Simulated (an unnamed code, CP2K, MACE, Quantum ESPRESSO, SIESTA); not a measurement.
# Amorphous ZrO2 at 4.47 g/cm³ (84 atoms): one relaxed cell, several methods

Aim: relax amorphous ZrO2 at 4.47 g/cm³ (84 atoms), then compare forces, pressure and levels from several programs at that geometry.

All numbers are calculated, not measured.

### 1. The structure

The cell holds 84 atoms (28 Zr and 56 O), with edges of 10.86, 10.86 and 10.86 Å. Recipe: 84 atoms (28 Zr, 56 O) placed at random at 4.47 g/cm³, melted at 5000 K for 10 ps at fixed volume with the Morse and Coulomb pair potential with partial charges (Pedone, Malavasi, Menziani, Cormack and Segre, J. Phys. Chem. B 110, 11780 (2006)). Quenched from 5000 K to 300 K at 50 K/ps and fixed volume, held 5 ps, then minimised at fixed cell. Then the atoms were relaxed with MACE MP-0b3 medium in the fixed cell. Then the atoms were relaxed with CP2K double zeta, PBE.

### 2. The relaxation

CP2K double zeta (DZVP-MOLOPT-SR, GTH-PBE potentials, 480 Ry; k-points Γ) took 31 geometry steps and reached its thresholds. It started from the geometry that MACE MP-0b3 medium had relaxed.

|  | before | after |
| --- | --- | --- |
| energy (meV/atom) | 0 | -5.6 |
| Zr-O bonds under 2.82 Å | 163 at 2.174 Å | 161 at 2.163 Å |

Atoms moved by 0.05 Å r.m.s. and 0.12 Å at most, with the common shift taken off.

### 3. Local order after relaxation

Density 4.47 g/cm³, 15.25 Å³ an atom.

g(r), total and by pair (bins of 0.2 Å):

| r (Å) | total | O-O | O-Zr | Zr-Zr |
| --- | --- | --- | --- | --- |
| 1.90 | 0.49 | 0.00 | 1.09 | 0.00 |
| 2.10 | 3.17 | 0.00 | 7.12 | 0.00 |
| 2.30 | 1.17 | 0.00 | 2.65 | 0.00 |
| 2.50 | 0.32 | 0.40 | 0.32 | 0.00 |
| 2.70 | 0.81 | 1.69 | 0.13 | 0.00 |
| 2.90 | 1.35 | 2.85 | 0.20 | 0.00 |
| 3.10 | 0.83 | 1.73 | 0.13 | 0.00 |
| 3.30 | 1.19 | 1.85 | 0.21 | 2.48 |
| 3.50 | 0.94 | 1.12 | 0.55 | 1.70 |
| 3.70 | 0.77 | 0.52 | 0.69 | 2.08 |
| 3.90 | 0.85 | 0.49 | 0.73 | 2.81 |
| 4.10 | 1.14 | 0.89 | 1.31 | 1.48 |
| 4.30 | 1.09 | 0.96 | 1.23 | 1.06 |
| 4.50 | 0.85 | 0.61 | 1.25 | 0.25 |
| 4.70 | 0.99 | 0.50 | 1.59 | 0.59 |
| 4.90 | 1.15 | 0.82 | 1.62 | 0.54 |
| 5.10 | 1.01 | 0.98 | 1.19 | 0.45 |
| 5.30 | 1.04 | 1.21 | 0.98 | 0.60 |

Bonds by pair of elements; cutoffs follow the first minimum of g(r), held within bounds set by covalent radii, and pairs that aren't listed don't count as bonded:

| pair A-B | cutoff (Å) | bonds | mean length (Å) | spread (Å) | shortest (Å) | B about A | A about B |
| --- | --- | --- | --- | --- | --- | --- | --- |
| O-Zr | 2.82 | 161 | 2.16 | 0.139 | 1.94 | 2.88 | 5.75 |

How many atoms have how many bonded neighbours:

| element | mean | 2 | 3 | 4 | 5 | 6 | 7 |
| --- | --- | --- | --- | --- | --- | --- | --- |
| O | 2.88 | 11 | 41 | 4 | 0 | 0 | 0 |
| Zr | 5.75 | 0 | 0 | 0 | 9 | 17 | 2 |

Bond angles (no mean is given where the spread exceeds 20°):

| angle | count | mean (°) | spread (°) |
| --- | --- | --- | --- |
| O-Zr-O | 387 | - | - |
| Zr-O-Zr | 158 | 119 | 19.4 |

Bond length by coordination (bonds to H left out):

| element | coordination | atoms | mean bond length (Å) |
| --- | --- | --- | --- |
| O | 2 | 11 | 2.00 |
| O | 3 | 41 | 2.17 |
| O | 4 | 4 | 2.33 |
| Zr | 5 | 9 | 2.10 |
| Zr | 6 | 17 | 2.18 |
| Zr | 7 | 2 | 2.25 |

For some of the pairs, g(r) has its first main peak near 2.9 Å (O-O) and 2.1 Å (O-Zr). With the cutoffs above, 73 % of O atoms have 3 and 61 % of Zr atoms have 6 bonded neighbours. Bonds at O atoms with 2 neighbours average 2.00 Å, against 2.33 Å at those with 4.

### 4. The plane-wave reference

Quantum ESPRESSO 7.5: Kohn-Sham DFT, PBE, SSSP efficiency 1.3.0 pseudopotentials, plane waves. Its input for the relaxed cell:

```
&control
  calculation = 'scf'
  pseudo_dir = './pseudo'
  outdir = './tmp'
  disk_io = 'none'
  tprnfor = .true.
  tstress = .true.
/
&system
  ibrav = 0
  nat = 84
  ntyp = 2
  ecutwfc = 60
  ecutrho = 480
  nosym = .true.
  occupations = 'smearing'
  smearing = 'fd'
  degauss = 0.003675
/
&electrons
  conv_thr = 4.2e-07
  electron_maxstep = 100
  mixing_beta = 0.4
  mixing_mode = 'plain'
  diagonalization = 'david'
/
ATOMIC_SPECIES
Zr 91.224 Zr.upf
O 15.999 O.upf
CELL_PARAMETERS angstrom
10.86090 0.00000 0.00000
0.00000 10.86090 0.00000
0.00000 0.00000 10.86090
ATOMIC_POSITIONS crystal
Zr 0.05156 0.18075 0.42246
Zr 0.82935 0.38757 0.17899
Zr 0.58048 0.50411 0.61195
[... 79 atom lines left out ...]
O 0.16723 0.42431 0.74273
O 0.07681 0.79197 0.20836
K_POINTS gamma
```

The job ended after 4.9 min (4 MPI ranks of Arm Neoverse V1, shared host; peak memory 4.3 GiB).

### 5. All levels at this geometry

CPU times are from a shared host and are rough.

| level | basis or training data | k-points | own r.m.s. force (meV/Å) | difference from the reference (meV/Å) | pressure (GPa) | Kohn-Sham gap (eV) | CPU time | memory (GiB) |
| --- | --- | --- | --- | --- | --- | --- | --- | --- |
| QE, PBE | plane waves, SSSP efficiency, 60/480 Ry | Γ | 60 | - | -8.22 | 3.53 | 20 min | 4.3 |
| CP2K triple zeta, PBE | TZV2P-UZH, GTH-PBE potentials, 600 Ry | Γ | 80 | 59 | -6.56 | 3.59 | - | - |
| SIESTA DZP, PBE | DZP orbitals, shift 0.01 Ry, mesh 400 Ry | Γ | 159 | 155 | -6.43 | 3.29 | - | - |
| MACE MP-0b3 medium | trained on PBE(+U) plane-wave data | - | 166 | 160 | -5.06 | - | - | - |

The gap is the spacing of the highest filled and lowest empty Kohn-Sham level on the mesh; a dash marks partly filled levels, a spacing under 0.15 eV or a method without such levels.

### 6. What came out

Relaxation in the fixed cell lowers the energy by 6 meV/atom at its own level and moves atoms by up to 0.12 Å. By the cutoffs of the final cell 0 bonds formed and 2 were lost, leaving 161. The reference finds an r.m.s. force of 60 meV/Å there and a pressure of -8.22 GPa, at a geometry that CP2K double zeta made.

Forces differ from the reference's by 59 meV/Å (CP2K triple zeta, PBE), 155 meV/Å (SIESTA DZP, PBE) and 160 meV/Å (MACE MP-0b3 medium). CP2K double zeta is at its own minimum here, so the reference's force is itself a measure of how the two differ. Pressures lie +3.2 GPa (MACE MP-0b3 medium), +1.7 GPa (CP2K triple zeta, PBE) and +1.8 GPa (SIESTA DZP, PBE) from the reference's. The highest filled and lowest empty levels lie 3.53 eV apart in the reference, against 3.59 eV in CP2K triple zeta, PBE and 3.29 eV in SIESTA DZP, PBE. With the cutoffs above, 73 % of O atoms have 3 and 61 % of Zr atoms have 6 bonded neighbours.

Caveats: The density was set by the recipe and held. One sample of a disordered cell; defect or tail levels can set the gap. Gaps are read on the mesh, which holds the band edges only if they fold onto it, and semilocal functionals tend to put them under measured ones. The quench rate of 50 K/ps is many orders above laboratory rates, so the cell is likely richer in defects and strain than a real sample. The reference samples only Γ, in a cell whose shortest periodic width is 11 Å. The plane-wave runs aren't exact: their cutoffs and mesh weren't converged further here. SIESTA's automatically made basis is far from complete, and its potentials were converted by us (checked for H, C, O, Si, Ge and Ca alone). Where levels are smeared, the DFT runs use Fermi–Dirac occupations at 580 K (0.05 eV), and energies are free energies.

[Logs are printed without paths, hosts, clocks, repeated set-up lines and the standing remarks that a program may print on its own settings, such as how far it seeks lower states.]

[Hosts, paths, dates, database ids (printed as entryN), source tags and the programs' standing remarks are cut or masked in the printed files.]
